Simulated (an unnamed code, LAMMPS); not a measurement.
# A ladder of settings on amorphous poly(propylene oxide) (as short chains C35O12H72) at 440 K (238 atoms)

One fixed geometry of amorphous poly(propylene oxide) (as short chains C35O12H72) at 440 K (238 atoms) is solved on a ladder of settings. A setting counts as converged where the r.m.s. difference of forces stays under 1 % of the r.m.s. force.

Calculated with the unnamed code; Kohn-Sham DFT, PBE+D4, PAW (set soft_2), plane waves.

## (1) The starting structure

The cell holds 238 atoms: 70 C, 24 O and 144 H. Its edges and angles: a = 13.683 Å, b = 13.683 Å, c = 13.683 Å, α = 90.0°, β = 90.0°, γ = 90.0°. 2 poly(propylene oxide) chains of 11 units with methyl end groups placed at random, at 0.888 g/cm³; overlaps pushed apart, then 20 ps at 800 K with MMFF94 bonds, angles, torsions, charges and radii (Halgren, J. Comput. Chem. 17, 490 (1996)) in harmonic and 12-6 forms. Snapshot after 30 ps at 440 K and fixed volume.

What the set-up can't give: The network of contacts between molecules at the start is that of the classical potential that made the cell, and needn't be the one that DFT or experiment would give. The density was typed from a rule of thumb and may lie off the real one at this temperature. Only the Γ point is sampled in the main run, in a cell whose shortest periodic width is 14 Å.

## (2) Making the structure

A classical potential makes the cell.

This step: classical MD, MMFF94 bonds, angles, torsions, charges and radii (Halgren, J. Comput. Chem. 17, 490 (1996)) in harmonic and 12-6 forms; charges of ions scaled by 0.8 (LAMMPS 22 Jul 2025 - Update 4).

in.lmp reads:

```
# amorphous poly(propylene oxide)
units real
atom_style full
boundary p p p
bond_style harmonic
angle_style harmonic
dihedral_style opls
improper_style harmonic
special_bonds lj 0 0 0.5 coul 0 0 0.75
read_data data.lmp
neigh_modify delay 0 every 1 check yes one 4000
comm_modify cutoff 12.0
timestep 0.5
thermo_style custom step time temp pe press density
thermo_modify norm yes
# push overlapping molecules apart
pair_style soft 2.6
pair_coeff * * 0.0
variable a equal ramp(1,60)
fix ad all adapt 1 pair soft a * * v_a
velocity all create 800 865062 mom yes dist gaussian
fix lim all nve/limit 0.03
fix lan all langevin 800 800 50 865063 zero yes
thermo 1000
run 3000 post no
unfix ad
pair_style lj/cut/coul/long 9.0
pair_modify mix arithmetic tail yes
pair_coeff 1 1 0.0678 3.3680   # C
pair_coeff 2 2 0.0763 3.0430   # O
pair_coeff 3 3 0.0216 2.5400   # H
kspace_style pppm 1.0e-4
thermo 100
minimize 1e-5 1e-3 300 3000
# [... 15 lines left out ...]
compute msd all msd com yes
thermo 7500
fix md all nvt temp 440 440 100
run 30000 post no
print "== T440: mean square displacement over the hold $(c_msd[4]:%.2f) A^2"
unfix md
uncompute msd
write_dump all custom T440.dump id type xs ys zs modify sort id
```

Run with:

```bash
$ lmp -in in.lmp -log none -nocite
```

Numbers of over 12 decimals in the logs are rounded to 6 here.

What it wrote:

```text
LAMMPS (22 Jul 2025 - Update 4)
Reading data file ...
  orthogonal box = (0 0 0) to (13.68279 13.68279 13.68279)
  238 atoms
  orthogonal box = (0 0 0) to (13.68279 13.68279 13.68279)
  236 bonds
  444 angles
  540 dihedrals
   Step          Time           Temp          PotEng         Press         Density
         0   0              800            1.2432912     -2764.0757      0.8880007
      1000   500            586.82431      2.8562985      19377.377      0.8880007
      2000   1000           603.52373      3.1214396      20570.05       0.8880007
      3000   1500           603.69335      3.28332        21044.336      0.8880007
3000 steps with 238 atoms
PPPM initialization ...
  G vector (1/distance) = 0.26671308
  grid = 6 6 6
  estimated relative force accuracy = 4.2865266e-05
   Step          Time           Temp          PotEng         Press         Density
[... 14 lines left out ...]
      2000   1000           645.34247      3.4413969      1658.2343      0.8880007
2000 steps with 238 atoms
   Step          Time           Temp          PotEng         Press         Density
      2000   1000           645.34247      3.4413969      1658.2343      0.8880007
[... 5 lines left out ...]
20000 steps with 238 atoms
   Step          Time           Temp          PotEng         Press         Density
[... 4 lines left out ...]
20000 steps with 238 atoms
   Step          Time           Temp          PotEng         Press         Density
[... 2 lines left out ...]
     52500   51500          446.41131      2.9063723     -1504.5591      0.8880007
     60000   59000          467.92548      2.9539133      2873.1874      0.8880007
     67500   66500          464.52616      2.9625536      12340.561      0.8880007
     72000   71000          386.04313      2.8872887     -2131.5137      0.8880007
30000 steps with 238 atoms
== T440: mean square displacement over the hold 17.24 A^2
```

The input also reads data.lmp (atoms, bonds and types; not printed here).

## (3) Plane-wave single point

The first run fixes the reference, at a cutoff of 420 eV.

input.yaml reads:

```yaml
crystal:
  lattice:
    - [13.68279, 0.0, 0.0]
    - [0.0, 13.68279, 0.0]
    - [0.0, 0.0, 13.68279]
  atoms:
    - { symbol: C, position: [0.67527, 0.05437, 0.07849] }
    - { symbol: O, position: [0.77265, 0.07858, 0.05015] }
    - { symbol: C, position: [0.80789, 0.01302, 0.97609] }
    - { symbol: C, position: [0.76497, 0.03218, 0.87476] }
    - { symbol: C, position: [0.74203, 0.13921, 0.86045] }
    - { symbol: O, position: [0.67386, 0.97478, 0.86612] }
    - { symbol: C, position: [0.69886, 0.8733, 0.84133] }
    - { symbol: C, position: [0.60814, 0.81464, 0.83725] }
    - { symbol: C, position: [0.54683, 0.86012, 0.75955] }
    - { symbol: O, position: [0.62038, 0.71212, 0.81781] }
    - { symbol: C, position: [0.699, 0.66575, 0.86992] }
    - { symbol: C, position: [0.70106, 0.55024, 0.85976] }
    - { symbol: C, position: [0.66627, 0.5063, 0.76479] }
    - { symbol: O, position: [0.7906, 0.5125, 0.89861] }
    - { symbol: C, position: [0.79877, 0.40787, 0.90365] }
    - { symbol: C, position: [0.8958, 0.37703, 0.95186] }
    - { symbol: C, position: [0.92035, 0.44943, 0.03344] }
    - { symbol: O, position: [0.97068, 0.37822, 0.87555] }
    - { symbol: C, position: [0.05957, 0.32003, 0.89288] }
    - { symbol: C, position: [0.0594, 0.23309, 0.82692] }
    - { symbol: C, position: [0.15608, 0.18179, 0.84831] }
    - { symbol: O, position: [0.06976, 0.25447, 0.72967] }
    - { symbol: C, position: [0.97691, 0.26568, 0.68595] }
    - { symbol: C, position: [0.98681, 0.28045, 0.57623] }
    - { symbol: C, position: [0.03876, 0.37671, 0.56316] }
    - { symbol: O, position: [0.89029, 0.27699, 0.53516] }
    - { symbol: C, position: [0.89685, 0.23911, 0.43774] }
    - { symbol: C, position: [0.7892, 0.23644, 0.39058] }
    - { symbol: C, position: [0.78014, 0.19505, 0.29105] }
    - { symbol: O, position: [0.75687, 0.33963, 0.37694] }
    - { symbol: C, position: [0.66018, 0.35102, 0.4155] }
    - { symbol: C, position: [0.61427, 0.45004, 0.38404] }
    [... 200 atom lines left out ...]
    - { symbol: H, position: [0.99628, 0.04081, 0.62211] }
    - { symbol: H, position: [0.02134, 0.06978, 0.7411] }
    - { symbol: H, position: [0.92748, 0.98842, 0.70873] }
    - { symbol: H, position: [0.29026, 0.00651, 0.61918] }
    - { symbol: H, position: [0.19721, 0.94333, 0.55163] }
    - { symbol: H, position: [0.17758, 0.06152, 0.60767] }
kpoints:
  mp_grid: { grid: [1, 1, 1] }
hamiltonian:
  xc: pbe
  dispersion: d4
scf:
  occupations: { method: fixed }
output:
  forces: true
  stress: true
  populations: true
  dos:
    method: { smearing: { sigma: 0.15 } }
    de: 0.1
    projected: { site_lists: { C: [C], H: [H], O: [O] } }
  eigenvalues: true
  write_density: true
  write_potential: true
  volumetric_format: npy
  elf: true
```

Run with:

```bash
$ dft run input.yaml --threads 4 --pin off --max-ram 8192MiB --backend cpu --events-out ev --progress --plain --runs-dir out
```

What it wrote:

```text
Engine: dft, aarch64-unknown-linux-gnu
Pseudopotentials: kind: paw
Pseudopotential: C, paw, valence charge 4, recommended cutoff 420 eV (normal), C.paw
Pseudopotential: O, paw, valence charge 6, recommended cutoff 420 eV (normal), O.paw
Pseudopotential: H, paw, valence charge 1, recommended cutoff 420 eV (normal), H.paw
[... 5 lines on functional and potentials left out ...]
Crystal: 238 atoms, lattice volume = 2561.675 Å³
Basis set: ecut = 420 eV, 50061 PW (Γ), exchange–correlation on 192×192×192 points (8 copies of the dense FFT grid, shifted against one another)
Bands: 522, of which v1, the nominal top of the filled ones, is band 284 counted from 1 (283 counted from 0)
Symmetry: 1 space group operations
Space group: P1 (ITA 1), of the structure as read, at distance tolerance 1.4e-4 Å
k-points: 1
[... 7 lines on functional and potentials left out ...]
Initial density: superposition of atomic densities (neutral atoms: chi_scale 0, normalization atom), corrected by the library's trained network
Initial wavefunctions: pseudopotential atomic-orbital guess
Functional: x = pbe(κ = 0.804, μ = 0.219515), c = pbe(β = 0.066725)
SCF iter   1: F=—  HF=-33473.232004 eV  |F-HF|=—  |Δ(HF+E_count)|=         —  Δρ=4.95e-3  dr2=7.81e-1  ethr=1.77e-3  ⟨swp⟩=4.0  Hψ=1784  notcnv=0  defer=235
preconditioner: auto → Resta (q_TF=auto, 2.123 Å⁻¹)  ε∞=2.2  [insulator: Δε(μ)=4.378 eV  Ē_g=15.594 eV  n_scr=436 (ndim 8)  ℏωp=17.2 eV  f_vac=0.304  ε∞_Penn≈2.2]
SCF iter   2: F=—  HF=-33473.169879 eV  |F-HF|=—  |Δ(HF+E_count)|=   6.21e-2  Δρ=2.73e-3  dr2=1.92e-1  ethr=1.38e-4  ⟨swp⟩=2.0  Hψ=631  notcnv=0  defer=235
SCF iter   3: F=—  HF=-33473.219271 eV  |F-HF|=—  |Δ(HF+E_count)|=   4.94e-2  Δρ=1.44e-3  dr2=5.89e-2  ethr=3.37e-5  ⟨swp⟩=3.0  Hψ=575  notcnv=0  defer=236
SCF iter   4: F=—  HF=-33473.219837 eV  |F-HF|=—  |Δ(HF+E_count)|=   5.66e-4  Δρ=3.66e-4  dr2=5.09e-3  ethr=1.04e-5  ⟨swp⟩=3.0  Hψ=574  notcnv=0  defer=236
SCF iter   5: F=—  HF=-33473.221085 eV  |F-HF|=—  |Δ(HF+E_count)|=   1.25e-3  Δρ=1.37e-4  dr2=6.00e-4  ethr=8.96e-7  ⟨swp⟩=2.0  Hψ=555  notcnv=0  defer=236
SCF iter   6: F=—  HF=-33473.221023 eV  |F-HF|=—  |Δ(HF+E_count)|=   6.26e-5  Δρ=6.80e-5  dr2=1.07e-4  ethr=1.06e-7  ⟨swp⟩=2.0  Hψ=575  notcnv=0  defer=236
SCF iter   7: F=—  HF=-33473.220973 eV  |F-HF|=—  |Δ(HF+E_count)|=   4.96e-5  Δρ=2.62e-5  dr2=1.62e-5  ethr=1.88e-8  ⟨swp⟩=2.0  Hψ=575  notcnv=0  defer=236
SCF iter   8: F=—  HF=-33473.221482 eV  |F-HF|=—  |Δ(HF+E_count)|=   5.09e-4  Δρ=6.46e-6  dr2=1.34e-6  ethr=2.86e-9  ⟨swp⟩=2.0  Hψ=806  notcnv=0  defer=233
SCF iter   9: F=—  HF=-33473.221481 eV  |F-HF|=—  |Δ(HF+E_count)|=   7.14e-7  Δρ=2.56e-6  dr2=1.94e-7  ethr=2.36e-10  ⟨swp⟩=2.0  Hψ=568  notcnv=0  defer=236
SCF iter  10: F=-33473.221481 eV  HF=-33473.221481 eV  |F-HF|=5.13e-8  |Δ(HF+E_count)|=   7.71e-8  Δρ=1.67e-6  dr2=6.23e-8  ethr=1.76e-11  ⟨swp⟩=22.0  Hψ=4914  notcnv=0
SCF 1 converged in 10 iterations: F = -33473.221481 eV  dr2 = 6.23e-8
  greatest PAW one-centre occupation: 0.866 electrons in one spin orbital (limit 2), on the O atom at site 144 (counted from 0), in its partial waves of l = 0
WARN: The input density's exchange-correlation potential varies sharply where the density is thin. Do not read a vacuum level from v_tot or v_xc, or from such a field of the output density. On a cell that repeats whose density bears no net charge and no dipole along the vacuum's axis use v_es (v_loc + v_h of the components); [...]
SCF converged after 10 iterations
Free energy (F): -33473.221481 eV
Harris-Foulkes:  -33473.221481 eV  (|F-HF|=5.13e-8)
Internal energy: -33473.221481 eV  (E = F + TS)
E sigma→0 (E₀):  -33473.221481 eV
Fermi energy:    -0.994668 eV
--- Per-component energies (eV) ---
  E_band       = -4668.247474
  E_kinetic    = 12617.427742
  E_local      = -48124.241508  (includes V_loc(G=0)·N_el)
  E_nonlocal   = 3293.592970
  E_hartree    = 18541.524225
  E_xc         = -6436.055825
  E_vxc        = -8101.182986  (∫ρ·V_xc dr)
  E_paw        = -10831.195347  (= ΣΔE_a)
  E_vpaw       = -1436.749360  (= ΣTr[D̂ρ^β])
  E_aug_tail   = -0.140456  (compensation charges beyond the density's cutoff)
  E_ewald      = -2524.410454
  E_disp       = -9.722828  (pairwise vdW)
  E_smearing   = -0.000000  (= −TS)
  E_closure    = -0.000000  (closes the sum)
  Σ components = -33473.221481   (vs F -33473.221481, Δ=0.00e0)
--- Forces (eV/Å), atoms counted from 1 ---
  atom   1  C     -0.43982178     1.10246035    -2.76084231
  atom   2  O      0.52523161     0.59261695     0.10183430
  atom   3  C     -2.61845383    -0.38755399     0.80708056
  atom   4  C     -2.01005422     0.24926874     1.67447490
  atom   5  C     -1.33930602    -0.32012970     0.68689561
  atom   6  O      1.20028814    -0.65847692    -0.58973422
  atom   7  C      2.06009659     0.74173806     1.54967702
  atom   8  C     -1.24229158    -0.28667587     1.37403127
  atom   9  C     -0.01452357     0.64295729    -0.29947804
  atom  10  O     -0.13531325    -0.49871987    -0.54412314
  atom  11  C     -0.06166496    -0.22695127     0.26931445
  atom  12  C     -0.19104222     0.18302558    -0.19346534
  atom  13  C      0.67345462    -0.49072314     0.30079830
  atom  14  O      0.76982017     0.44866794    -0.60222228
[...]
atom 237  H      0.64110926     0.82529914     0.00300659
  atom 238  H     -0.12824365     1.41380358    -0.99743343
  max |Σ_I F_I| component: 4.25e-4 eV/Å
--- Stress (GPa, compression-positive) ---
        0.524268       0.405672       0.716509
        0.405673       0.929538      -0.116900
        0.716509      -0.116901       1.809849
  P = ⅓ Tr σ = 1.0879 GPa (10.879 kbar)
--- Band table (eV) ---
  k-point 0: bands = ["-22.1689", "-22.0911", "-22.0583", "-21.9080", [... 506 levels ...], "10.5287", "10.5726", "10.6094", "10.6426", "10.6772", "10.6941", "10.7162", "10.7203", "10.7468", "10.7973", "10.8334", "10.8416"]
--- Löwdin populations: 238 sites ---
  site symbol       q [e]
     0      C      4.2289
     1      O      6.3519
     2      C      4.0730
[...]
237      H      0.7976
  spilling = 0.013126 (of n_electrons = 568.000000)
```

The job ended after 78 s (4 threads of Arm Neoverse V1, shared host; peak memory 3.6 GiB; 5 min of CPU time).

In the SCF lines HF is the Harris–Foulkes energy and dr2 the Hartree energy of the density residual, in eV; the loop may stop once dr2 is under the threshold and the program's other checks hold. Hψ counts applications of the Hamiltonian.

The program notes that the exchange-correlation potential is rough where the density is thin.

Read from the output:

| Item | Value |
| --- | --- |
| free energy | -33473.2215 eV |
| free energy per atom | -140.6438 eV/atom |
| SCF cycles | 10 |
| pressure | 1.088 GPa |
| r.m.s. force component | 1.047 eV/Å |
| longest force | 6.05 eV/Å |
| Fermi energy | -0.9947 eV |
| gap (highest filled to lowest empty level) | 4.34 eV |
| spilling of the projection | 0.01313 |

The r.m.s. force component of 1.0 eV/Å and the pressure of 1.1 GPa set the scale for the differences below.

## (4) Support functions medium

With localised support functions most steps grow linearly with size, though the diagonalisation grows faster unless the density matrix is cut; this run measures error and cost at this size. Besides, the program derives a nominal cutoff of 464 eV for this run, against the reference's 420.

This step: Kohn-Sham DFT, PBE+D4, PAW (set soft_2), localised support functions (medium) (unnamed code).

input.yaml, the sections that differ from step 3:

```yaml
scf:
  occupations: { method: fixed }
  eigensolver: { kind: { support_functions: { accuracy: medium } } }
  max_iter: 150
output:
  forces: true
  stress: true
  populations: true
  dos:
    method: { smearing: { sigma: 0.08 } }
    de: 0.1
    projected: { site_lists: { C: [C], H: [H], O: [O] } }
  eigenvalues: true
# crystal, kpoints, hamiltonian: as in step 3
```

What it wrote:

```text
Warning: scf.eigensolver.kind.support_functions: disabling space-group detection — the functions' gradient is summed over unrotated k-points, so no spatial operation reduces the k-mesh or symmetrises the density; time reversal is kept, so that k and −k are solved as one point where they differ and the mesh holds both, and exact exchange and, on two spinor components, a DFT+U term hold to it where the run has them: [...]
Warning: basis.ecutwfc = 464 eV, auto-derived: no grid that the accuracy of the support functions lays serves the files at the lower one that their records recommend; a deck with other species or settings can derive another value
settings of this run that can trade accuracy for cost: scf.eigensolver.kind.support_functions [...]
[...]
Crystal: 238 atoms, lattice volume = 2561.675 Å³
Basis set: ecut = 464 eV, 57873 PW (Γ), exchange–correlation on 240×240×240 points (8 copies of the dense FFT grid, shifted against one another)
Bands: 341, of which v1, the nominal top of the filled ones, is band 284 counted from 1 (283 counted from 0)
Symmetry: 1 space group operations
k-points: 1
[...]
SCF iter   1: F=—  HF=-33561.224846 eV  |F-HF|=—  |Δ(HF+E_count)|=         —  Δρ=1.17e-1  dr2=3.53e2  ethr=1.00e-1
[...]
SCF iter  12: F=—  HF=-33474.127316 eV  |F-HF|=—  |Δ(HF+E_count)|=   3.69e-3  Δρ=1.60e-5  dr2=1.18e-5  ethr=6.79e-9  κ⁻¹=4.4e-5(r=7)
SCF iter  13: F=-33474.128599 eV  HF=-33474.128600 eV  |F-HF|=1.05e-6  |Δ(HF+E_count)|=   1.28e-3  Δρ=7.37e-6  dr2=2.08e-6  ethr=2.08e-9
SCF 1 converged in 13 iterations: F = -33474.146931 eV  dr2 = 2.08e-6
[...]
output.dos: on the support functions the solved levels are converged up to 6.177 eV from the Fermi level, so that the curves end at 5.629 eV, below the run's highest bands: a larger scf.n_extra_bands or scf.max_iter (beside forces or a stress its default or more) can extend them
SCF converged after 13 iterations
Stability not checked: this state was not tested for a lower state beside it, because the mixer in use, unlike msr1, does not test its closes by its own steps (another_mixer; see scf.mixing.algorithm and scf.lower_state_search)
Free energy (F): -33474.146931 eV
[...]
Internal energy: -33474.146931 eV  (E = F + TS)
E sigma→0 (E₀):  -33474.146931 eV
Fermi energy:    -0.995464 eV
[...]
Σ components = -33474.146931   (vs F -33474.146931, Δ=0.00e0)
--- Forces (eV/Å), atoms counted from 1 ---
  atom   1  C     -0.44683259     1.10070197    -2.75727505
  atom   2  O      0.52498070     0.59134288     0.10091736
  atom   3  C     -2.61041368    -0.39379571     0.81190061
  atom   4  C     -2.00475729     0.24537192     1.66555482
[...]
atom 238  H     -0.12174489     1.40362226    -0.99605337
  max |Σ_I F_I| component: 2.88e-3 eV/Å
--- Stress (GPa, compression-positive) ---
        0.493687       0.402002       0.723256
        0.402002       0.904648      -0.116649
        0.723256      -0.116650       1.779945
  P = ⅓ Tr σ = 1.0594 GPa (10.594 kbar)
--- Band table (eV) ---
[...]
--- Löwdin populations: 238 sites ---
  site symbol       q [e]
     0      C      4.2289
     1      O      6.3515
     2      C      4.0730
[...]
237      H      0.7977
  spilling = 0.013130 (of n_electrons = 568.000000)
[...]
```

The job ended after 5.8 min (4 threads; peak memory 6.7 GiB; 22 min of CPU time).

The program notes that the band table was not solved further than the SCF left it and it switched symmetry off.

Keys that differ from the reference: support_functions.accuracy = "medium" and scf.max_iter = 150.

Forces differ from the reference by 5.7 meV/Å r.m.s., 0.55 % of their size, within a tolerance of 1 %; the energy by -3.9 meV/atom and the pressure by -0.029 GPa. It took 5.8 min and 13 cycles; the reference's time can't be set against it, since the two runs asked for unlike analyses.

[end of part 1 of 3]

[Logs are printed without paths, hosts, clocks, repeated set-up lines and the standing remarks that a program may print on its own settings, such as how far it seeks lower states.]

[Hosts, paths, dates, database ids (printed as entryN), source tags and the programs' standing remarks are cut or masked in the printed files.]

[The MMFF94 radii named for the starting cell were scaled by 0.96; in molecules described by MMFF94, hydrogen bound to N, O or S took a small fixed 12-6 site in their place.]
